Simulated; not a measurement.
# Bands, cutoff and cost in G0W0 for LiMgN (Pnma)

Wanted: a G0W0 gap for LiMgN (Pnma) that is converged in bands and cutoff, or an estimate of the limit.

Calculated with an electronic-structure code; G0W0 on LDA, plane waves, PAW.

## Step 1: The starting structure

The structure is orthorhombic, space group Pnma (No. 62). The conventional cell has a = 7.159 Å, b = 3.507 Å, c = 5.014 Å, α = 90.00°, β = 90.00°, γ = 90.00°. Nearest to Li lie 4 N at 2.14 to 2.42 Å and 2 Li at 2.24 Å. Nearest to Mg lie 4 N at 2.09 to 2.17 Å. Nearest to N lie 4 Mg at 2.09 to 2.17 Å and 4 Li at 2.14 to 2.42 Å. Farther neighbours and most contacts between anions are not listed.

Structure file:

```cif
data_structure
_symmetry_space_group_name_H-M 'Pnma'
_symmetry_Int_Tables_number 62
_cell_length_a 7.1586
_cell_length_b 3.5069
_cell_length_c 5.0142
_cell_angle_alpha 90.000
_cell_angle_beta 90.000
_cell_angle_gamma 90.000
_cell_volume 125.88
loop_
_atom_site_label
_atom_site_type_symbol
_atom_site_symmetry_multiplicity
_atom_site_Wyckoff_symbol
_atom_site_fract_x
_atom_site_fract_y
_atom_site_fract_z
_atom_site_occupancy
Li1 Li 4 c 0.09480 0.25000 0.52810 1
Mg1 Mg 4 c 0.14420 0.25000 0.02030 1
N1 N 4 c 0.37920 0.25000 0.26900 1
```

The cell and positions come from the Crystallography Open Database and are kept as given unless a step says otherwise. The default PAW set here is soft_2. Its files were made with PBE.

## Step 2: 113 empty bands, screening to 54 eV

Now the one-shot GW correction: screening in the RPA, then the self-energy of the levels asked for.

input.yaml reads:

```yaml
crystal:
  lattice:
    - [7.1586, 0.0, 0.0]
    - [0.0, 3.50691, 0.0]
    - [0.0, 0.0, 5.01424]
  atoms:
    - { symbol: Li, position: [0.0948, 0.25, 0.5281] }
    - { symbol: Li, position: [0.4052, 0.75, 0.0281] }
    - { symbol: Li, position: [0.5948, 0.25, 0.9719] }
    - { symbol: Li, position: [0.9052, 0.75, 0.4719] }
    - { symbol: Mg, position: [0.1442, 0.25, 0.0203] }
    - { symbol: Mg, position: [0.3558, 0.75, 0.5203] }
    - { symbol: Mg, position: [0.6442, 0.25, 0.4797] }
    - { symbol: Mg, position: [0.8558, 0.75, 0.9797] }
    - { symbol: "N", position: [0.3792, 0.25, 0.269] }
    - { symbol: "N", position: [0.1208, 0.75, 0.769] }
    - { symbol: "N", position: [0.8792, 0.25, 0.231] }
    - { symbol: "N", position: [0.6208, 0.75, 0.731] }
kpoints:
  mp_grid: { grid: [2, 4, 4] }
hamiltonian:
  xc: lda
scf:
  occupations: { method: fixed }
gw:
  n_empty_bands: 113
  ecut_chi: 54
  qp_bands: [v4, c4]
  qp_kpoints: band_edges
  screening: { model: contour_deformation }
```

On the command line:

```bash
> dft run input.yaml --threads 3 --pin off --max-ram 92160MiB --backend cuda --events-out ev --progress --plain --runs-dir out --devices 1 --max-vram 13GiB
```

Numbers of over 12 decimals in the logs are rounded to 6 here.

The log of the run:

```text
GPUs: using 1 of 1 available (devices: 1).
Engine: dft, x86_64-unknown-linux-gnu
Pseudopotentials: kind: paw
Pseudopotential: Li, paw, valence charge 3, recommended cutoff 420 eV (normal), Li.paw
Pseudopotential: Mg, paw, valence charge 10, recommended cutoff 420 eV (normal), Mg.paw
Pseudopotential: N, paw, valence charge 5, recommended cutoff 420 eV (normal), N.paw
Functional definition: SPW92
  exchange = slater_x
  correlation = pw_c
device memory: the entry about to start is reckoned to put 2.0 GiB on a device that reports 38.8 GiB free (of which the cap on the GPU budget leaves the run 13.0 GiB)
GPU FFT provider: cuFFT
GPU libraries: cuBLAS 13.8.2, cuFFT 12.4.0, cuSOLVER 12.3.4
Crystal: 12 atoms, lattice volume = 125.880 Å³
Basis set: ecut = 420 eV, 2469 PW (Γ)
Bands: 48, of which v1, the nominal top of the filled ones, is band 36 counted from 1 (35 counted from 0)
Symmetry: 8 space group operations
Space group: Pnma (ITA 62), of the structure as read, at distance tolerance 5.0e-5 Å
k-points: 18 of 32
Non-local potential: Li, projectors of the file, l = 0: 3, l = 1: 2, l = 2: 1
Non-local potential: Mg, projectors of the file, l = 0: 3, l = 1: 2, l = 2: 1
Non-local potential: N, projectors of the file, l = 0: 2, l = 1: 2, l = 2: 1
PAW form: soft (Blöchl's): semilocal exchange-correlation on the pseudo side does not see the compensation charge
PAW frozen core: Mg, regenerated for the run's functional, and the local potential with it (the file was generated under x = pbe(κ = 0.804, μ = 0.219515), c = pbe(β = 0.066725))
PAW frozen core: N, regenerated for the run's functional, and the local potential with it (the file was generated under x = pbe(κ = 0.804, μ = 0.219515), c = pbe(β = 0.066725))
PAW one-centre angular grid: Li, 110 points (default); XC on 64 Gauss nodes
PAW one-centre angular grid: Mg, 110 points (default); XC on 64 Gauss nodes
PAW one-centre angular grid: N, 110 points (default); XC on 64 Gauss nodes
Initial density: superposition of atomic densities (neutral atoms: chi_scale 0, normalization atom), corrected by the library's trained network
Initial wavefunctions: pseudopotential atomic-orbital guess
GPU buffer pool allocated for 41472 grid points (all kernels)
GPU transforms: local potential and band sums: pruned to the plane-wave sphere, on 48×24×36
Functional: x = slater, c = lda
SCF iter   1: F=—  HF=-9917.791338 eV  |F-HF|=—  |Δ(HF+E_count)|=         —  Δρ=1.08e-2  dr2=1.25e-1  ethr=1.77e-3  ⟨swp⟩=4.7  Hψ=2914  notcnv=0  defer=162
preconditioner: auto → Resta (q_TF=auto, 2.486 Å⁻¹)  ε∞=3.8  [insulator: Δε(μ)=2.198 eV  Ē_g=11.210 eV  n_scr=32 (ndim 8)  ℏωp=18.7 eV  f_vac=0.000  ε∞_Penn≈3.8]
SCF iter   2: F=—  HF=-9917.731103 eV  |F-HF|=—  |Δ(HF+E_count)|=   6.02e-2  Δρ=3.73e-3  dr2=5.62e-3  ethr=1.74e-4  ⟨swp⟩=3.0  Hψ=1710  notcnv=0  defer=171
SCF iter   3: F=—  HF=-9917.725369 eV  |F-HF|=—  |Δ(HF+E_count)|=   5.73e-3  Δρ=1.30e-3  dr2=1.96e-3  ethr=7.81e-6  ⟨swp⟩=2.0  Hψ=1429  notcnv=0  defer=173
SCF iter   4: F=—  HF=-9917.724801 eV  |F-HF|=—  |Δ(HF+E_count)|=   5.67e-4  Δρ=3.89e-4  dr2=1.15e-4  ethr=2.72e-6  ⟨swp⟩=2.0  Hψ=1347  notcnv=0  defer=171
SCF iter   5: F=—  HF=-9917.724787 eV  |F-HF|=—  |Δ(HF+E_count)|=   1.41e-5  Δρ=5.59e-5  dr2=4.59e-6  ethr=1.60e-7  ⟨swp⟩=2.0  Hψ=1026  notcnv=0  defer=131
SCF iter   6: F=—  HF=-9917.724787 eV  |F-HF|=—  |Δ(HF+E_count)|=   1.01e-7  Δρ=1.29e-5  dr2=2.99e-7  ethr=6.37e-9  ⟨swp⟩=2.0  Hψ=1297  notcnv=0  defer=130
SCF iter   7: F=-9917.724787 eV  HF=-9917.724787 eV  |F-HF|=2.29e-10  |Δ(HF+E_count)|=   2.40e-8  Δρ=1.58e-6  dr2=3.33e-9  ethr=1.39e-10  ⟨swp⟩=11.1  Hψ=3691  notcnv=0
SCF 1 converged in 7 iterations: F = -9917.724787 eV  dr2 = 3.33e-9
  greatest PAW one-centre occupation: 1.000 electrons in one spin orbital (limit 2), on the Mg atom at site 7 (counted from 0), in its partial waves of l = 1
device memory: the entry about to start is reckoned to put 2.4 GiB on a device that reports 37.4 GiB free (of which the cap on the GPU budget leaves the run 13.0 GiB)
NSCF: frozen V_eff on 18 k-points
the band table was solved once the SCF had ended and its energy, with any forces and stress, was formed, with the checks that follow a solve (3127 applications of the Hamiltonian). They found nothing against the state; the energy, forces and stress were not computed again (output.eigenvalues in the input reference)
device memory: the entry about to start is reckoned to put 3.9 GiB on a device that reports 37.5 GiB free (of which the cap on the GPU budget leaves the run 13.0 GiB)
NSCF: frozen V_eff on 18 k-points
G₀W₀ screening: q 1/18
[... further progress lines ...]
SCF converged after 7 iterations
Free energy (F): -9917.724787 eV
Harris-Foulkes:  -9917.724787 eV  (|F-HF|=2.29e-10)
Internal energy: -9917.724787 eV  (E = F + TS)
E sigma→0 (E₀):  -9917.724787 eV
Fermi energy:    5.729095 eV
--- Per-component energies (eV) ---
  E_band       = -1607.504625
  E_kinetic    = 918.545295
  E_local      = -7385.651061  (includes V_loc(G=0)·N_el)
  E_nonlocal   = 438.247150
  E_hartree    = 2585.462409
  E_xc         = -402.192181
  E_vxc        = -517.901696  (∫ρ·V_xc dr)
  E_paw        = -1626.342649  (= ΣΔE_a)
  E_vpaw       = -231.668871  (= ΣTr[D̂ρ^β])
  E_aug_tail   = 0.000385  (compensation charges beyond the density's cutoff)
  E_ewald      = -4446.716229
  E_core_change = 0.922094  (= ΣΔE_core)
  E_smearing   = -0.000000  (= −TS)
  E_closure    = -0.000000  (closes the sum)
  Σ components = -9917.724787   (vs F -9917.724787, Δ=0.00e0)
--- Band table (eV; the first three rows and the last of 18) ---
  k-point 0: bands = [... 32 lower, 5.3813, 5.6470, 5.6475, 5.7291, 8.0697, 8.0962, 11.1716, 11.3609, ... 8 higher]
  k-point 1: bands = [... 32 lower, 5.2078, 5.3637, 5.4035, 5.4928, 8.6522, 8.9595, 11.3440, 11.7789, ... 8 higher]
  k-point 2: bands = [... 32 lower, 5.2998, 5.2998, 5.3741, 5.3741, 9.5812, 9.5812, 11.7009, 11.7009, ... 8 higher]
  k-point 17: bands = [... 32 lower, 4.8504, 4.8504, 4.8504, 4.8504, 11.0319, 11.0319, 11.0319, 11.0319, ... 8 higher]
--- G₀W₀: contour deformation, 6 samples at zero and on the imaginary axis and 1 off it, 32 q-points, 113 empty bands' worth ---
  eigenvalues of the whole cell's RPA ε∞ on this k-mesh (on a slab, of 1 + 4πα/V) = 4.9338, 5.1493, 5.4814; static W/v taken at q = 0 is 0.190848
  bands read: the sum over 149 bands ends inside a degenerate multiplet in 14 slots, whose members it reads at an even weight; the widest, k=15: bands 149 to 152 (counted from 1) at 1/4 each
  gw.qp_kpoints: band_edges: 14 of 18 stored k-points solved, in 1 pass; an edge of the gap read off the rows below is read off those points alone
    valence top: of the k-points left out ik 5 came nearest to being solved in a further pass, in band 35 (counted from 1, as in the quasiparticle table): it holds the edge there only if its correction is more favourable than any solved in that band by at least 0.548 eV; those differ by 0.225 eV
    conduction bottom: of the k-points left out ik 12 came nearest to being solved in a further pass, in band 37 (counted from 1, as in the quasiparticle table): it holds the edge there only if its correction is more favourable than any solved in that band by at least 1.539 eV; those differ by 0.446 eV
    ik  band        ε_KS         Σx   Σc(E_QP)       V_xc       Z   E_QP_lin       E_QP  E_QP is
     0    33      5.3813   -20.1892     3.6014   -16.4609  0.7405     5.2540     5.2543  root
     0    34      5.6470   -20.1993     3.4348   -16.7185  0.7435     5.6010     5.6010  root
     0    35      5.6475   -20.1224     3.4240   -16.6557  0.7441     5.6048     5.6048  root
     0    36      5.7291   -20.3281     3.5271   -16.7488  0.7435     5.6768     5.6768  root
     0    37      8.0697    -5.0210    -3.5514    -9.2497  0.8008     8.7533     8.7470  root
     0    38      8.0962    -8.5142    -3.3542   -12.6176  0.7909     8.8530     8.8454  root
     0    39     11.1716    -8.1550    -4.1075   -13.4492  0.7507    12.3938    12.3583  root
     0    40     11.3609    -6.6450    -4.1633   -11.8551  0.7581    12.4344    12.4077  root
     1    33      5.2078   -20.0359     3.6378   -16.2559  0.7388     5.0652     5.0656  root
     1    34      5.3637   -20.1908     3.6125   -16.4515  0.7403     5.2366     5.2369  root
     1    35      5.4035   -19.9710     3.4675   -16.4051  0.7419     5.3050     5.3052  root
     1    36      5.4928   -20.1027     3.5543   -16.4485  0.7418     5.3927     5.3930  root
     1    37      8.6522    -5.5540    -3.6064    -9.9127  0.7945     9.4132     9.4046  root
     1    38      8.9595    -9.3367    -3.2862   -13.5526  0.7799     9.9025     9.8891  root
     1    39     11.3440    -7.8287    -4.2122   -13.2061  0.7555    12.5431    12.5092  root
     1    40     11.7789    -6.8166    -4.3297   -12.2124  0.7516    12.8726    12.8451  root
     2    33      5.2998   -20.1451     3.6306   -16.3830  0.7396     5.1681     5.1684  root
     2    34      5.2998   -20.1451     3.6306   -16.3830  0.7396     5.1681     5.1684  root
     2    35      5.3741   -19.8852     3.4715   -16.2954  0.7417     5.2556     5.2559  root
     2    36      5.3741   -19.8852     3.4715   -16.2954  0.7417     5.2556     5.2559  root
     2    37      9.5812    -7.7502    -3.6112   -12.3199  0.7772    10.5566    10.5398  root
     2    38      9.5812    -7.7502    -3.6112   -12.3199  0.7772    10.5566    10.5398  root
     2    39     11.7009    -7.3097    -4.3313   -12.7459  0.7759    12.8313    12.8059  root
     2    40     11.7009    -7.3097    -4.3313   -12.7459  0.7759    12.8313    12.8059  root
[...]
15    33      4.5559   -18.9091     3.5045   -15.1368  0.7354     4.2865     4.2881  root
    15    34      4.5559   -18.9091     3.5045   -15.1368  0.7354     4.2865     4.2881  root
    15    35      4.5559   -18.9091     3.5045   -15.1368  0.7354     4.2865     4.2881  root
    15    36      4.5559   -18.9091     3.5045   -15.1368  0.7354     4.2865     4.2881  root
    15    37      9.4946    -6.0841    -3.6639   -10.5963  0.7868    10.3552    10.3429  root
    15    38      9.4946    -6.0841    -3.6639   -10.5963  0.7868    10.3552    10.3429  root
    15    39      9.4946    -6.0841    -3.6639   -10.5963  0.7868    10.3552    10.3429  root
    15    40      9.4946    -6.0841    -3.6639   -10.5963  0.7868    10.3552    10.3429  root
```

Run time: 18 s. Hardware: 1 × NVIDIA H100 80GB HBM3 (shared by 6 runs) with 3 threads of AMD EPYC 7R13 (Zen 3), shared host; peak memory 1.2 GiB; 23 s of CPU time.

Numbers from this step:

* bands summed: 149
* RPA ε∞ on this mesh (eigenvalues): 4.934, 5.149, 5.481
* plane waves in the screening matrix: 111
* q-points in the mesh: 32
* G0W0 gap on the mesh: 3.070 eV
* k of the valence top: 0, 0, 0
* k of the conduction bottom: 0, 0, 0
* starting gap on the mesh: 2.341 eV
* Z at the valence top: 0.7435
* Z at the conduction bottom: 0.8008
* least direct G0W0 gap on the computed points: 3.070 eV

The gap on the mesh goes from 2.34 eV to 3.07 eV, a correction of +0.73 eV. Between the two edge states, bare exchange in place of the xc potential would open the gap by 7.81 eV, and correlation takes back 7.08 eV.

## Step 3: 320 empty bands, screening to 108 eV

Another rung: the empty bands reach about as high as the screening cutoff, so the two stay in balance.

input.yaml, as its differences from that of step 2:

```diff
@@ -25,4 +25,4 @@
 gw:
-  n_empty_bands: 113
-  ecut_chi: 54
+  n_empty_bands: 320
+  ecut_chi: 108
   qp_bands: [v4, c4]
```

The log of the run:

```text
GPUs: using 1 of 1 available (devices: 1).
[...]
GPU FFT provider: cuFFT
GPU libraries: cuBLAS 13.8.2, cuFFT 12.4.0, cuSOLVER 12.3.4
Crystal: 12 atoms, lattice volume = 125.880 Å³
Basis set: ecut = 420 eV, 2469 PW (Γ)
Bands: 48, of which v1, the nominal top of the filled ones, is band 36 counted from 1 (35 counted from 0)
Symmetry: 8 space group operations
[...]
k-points: 18 of 32
[...]
GPU buffer pool allocated for 41472 grid points (all kernels)
[...]
SCF iter   1: F=—  HF=-9917.791338 eV  |F-HF|=—  |Δ(HF+E_count)|=         —  Δρ=1.08e-2  dr2=1.25e-1  ethr=1.77e-3  ⟨swp⟩=4.7  Hψ=2914  notcnv=0  defer=162
[...]
SCF iter   7: F=-9917.724787 eV  HF=-9917.724787 eV  |F-HF|=2.29e-10  |Δ(HF+E_count)|=   2.40e-8  Δρ=1.58e-6  dr2=3.33e-9  ethr=1.39e-10  ⟨swp⟩=11.1  Hψ=3691  notcnv=0
SCF 1 converged in 7 iterations: F = -9917.724787 eV  dr2 = 3.33e-9
[...]
NSCF: frozen V_eff on 18 k-points
[...]
G₀W₀ screening: q 1/18
[... further progress lines ...]
SCF converged after 7 iterations
Free energy (F): -9917.724787 eV
[...]
Internal energy: -9917.724787 eV  (E = F + TS)
E sigma→0 (E₀):  -9917.724787 eV
Fermi energy:    5.729095 eV
[...]
--- Band table (eV; the first three rows and the last of 18) ---
  k-point 0: bands = [... 32 lower, 5.3813, 5.6470, 5.6475, 5.7291, 8.0697, 8.0962, 11.1716, 11.3609, ... 8 higher]
  k-point 1: bands = [... 32 lower, 5.2078, 5.3637, 5.4035, 5.4928, 8.6522, 8.9595, 11.3440, 11.7789, ... 8 higher]
  k-point 2: bands = [... 32 lower, 5.2998, 5.2998, 5.3741, 5.3741, 9.5812, 9.5812, 11.7009, 11.7009, ... 8 higher]
  k-point 17: bands = [... 32 lower, 4.8504, 4.8504, 4.8504, 4.8504, 11.0319, 11.0319, 11.0319, 11.0319, ... 8 higher]
[...]
0    33      5.3813   -20.1892     3.2188   -16.4609  0.7350     4.8667     4.8718  root
     0    34      5.6470   -20.1993     3.0314   -16.7185  0.7373     5.1940     5.1976  root
     0    35      5.6475   -20.1224     3.0166   -16.6557  0.7379     5.1939     5.1974  root
     0    36      5.7291   -20.3281     3.1163   -16.7488  0.7376     5.2622     5.2660  root
     0    37      8.0697    -5.0210    -3.6863    -9.2497  0.8009     8.6160     8.6121  root
     0    38      8.0962    -8.5142    -3.4839   -12.6176  0.7868     8.7205     8.7157  root
     0    39     11.1716    -8.1550    -4.4006   -13.4492  0.7477    12.0836    12.0652  root
     0    40     11.3609    -6.6450    -4.4209   -11.8551  0.7567    12.1640    12.1500  root
[...]
15    37      9.4946    -6.0841    -3.8585   -10.5963  0.7858    10.1551    10.1483  root
    15    38      9.4946    -6.0841    -3.8585   -10.5963  0.7858    10.1551    10.1483  root
    15    39      9.4946    -6.0841    -3.8585   -10.5963  0.7858    10.1551    10.1483  root
    15    40      9.4946    -6.0841    -3.8585   -10.5963  0.7858    10.1551    10.1483  root
```

Run time: 21 s. Hardware: 1 × NVIDIA H100 80GB HBM3 (shared by 6 runs) with 3 threads; peak memory 1.6 GiB; 40 s of CPU time.

This step gave:

* bands summed: 356
* RPA ε∞ on this mesh (eigenvalues): 4.858, 5.064, 5.393
* plane waves in the screening matrix: 313
* q-points in the mesh: 32
* G0W0 gap on the mesh: 3.346 eV
* k of the valence top: 0, 0, 0
* k of the conduction bottom: 0, 0, 0
* starting gap on the mesh: 2.341 eV
* Z at the valence top: 0.7376
* Z at the conduction bottom: 0.8009
* least direct G0W0 gap on the computed points: 3.346 eV

Against the run with 2×4×4 mesh, 113 empty bands, screening to 54 eV, the gap moves by +0.28 eV.

## Step 4: 690 empty bands, screening to 180 eV

input.yaml, as its differences from that of step 3:

```diff
@@ -25,4 +25,4 @@
 gw:
-  n_empty_bands: 320
-  ecut_chi: 108
+  n_empty_bands: 690
+  ecut_chi: 180.0
   qp_bands: [v4, c4]
```

The log of the run:

```text
GPUs: using 1 of 1 available (devices: 1).
[...]
GPU FFT provider: cuFFT
GPU libraries: cuBLAS 13.8.2, cuFFT 12.4.0, cuSOLVER 12.3.4
Crystal: 12 atoms, lattice volume = 125.880 Å³
Basis set: ecut = 420 eV, 2469 PW (Γ)
Bands: 48, of which v1, the nominal top of the filled ones, is band 36 counted from 1 (35 counted from 0)
Symmetry: 8 space group operations
[...]
k-points: 18 of 32
[...]
0    40     11.3609    -6.6450    -4.5515   -11.8551  0.7554    12.0295    12.0194  root
[...]
15    37      9.4946    -6.0841    -3.9445   -10.5963  0.7851    10.0672    10.0623  root
    15    38      9.4946    -6.0841    -3.9445   -10.5963  0.7851    10.0672    10.0623  root
    15    39      9.4946    -6.0841    -3.9445   -10.5963  0.7851    10.0672    10.0623  root
    15    40      9.4946    -6.0841    -3.9445   -10.5963  0.7851    10.0672    10.0623  root
[key lines of the parts left out:]
SCF converged after 7 iterations
Free energy (F): -9917.724787 eV
Fermi energy:    5.729095 eV
```

Run time: 75 s. Hardware: 1 × NVIDIA H100 80GB HBM3 (shared by 6 runs) with 3 threads; peak memory 2.9 GiB.

Numbers from this step:

- bands summed: 726
- RPA ε∞ on this mesh (eigenvalues): 4.832, 5.037, 5.364
- plane waves in the screening matrix: 699
- G0W0 gap on the mesh: 3.547 eV
- k of the valence top: 0, 0, 0
- k of the conduction bottom: 0, 0, 0
- starting gap on the mesh: 2.341 eV
- least direct G0W0 gap on the computed points: 3.547 eV

Against the run with 2×4×4 mesh, 320 empty bands, screening to 108 eV, the gap moves by +0.20 eV.

(Continued in part 2 of 2.)

[Paths, hosts, dates, memory and timing lines, banners, echoed tables and standing remarks are left out of the program output.]

[Logs are printed without paths, hosts, clocks, repeated set-up lines and the standing remarks that a program may print on its own settings, such as how far it seeks lower states.]

[Runs of the session that timed out or met a known fault of the program may be left out.]

[Cells called generated may have been cut or substituted from an entry of the Crystallography Open Database or the Materials Project.]

[Hosts, paths, dates, database ids (printed as entryN), source tags and the programs' standing remarks are cut or masked in the printed files.]
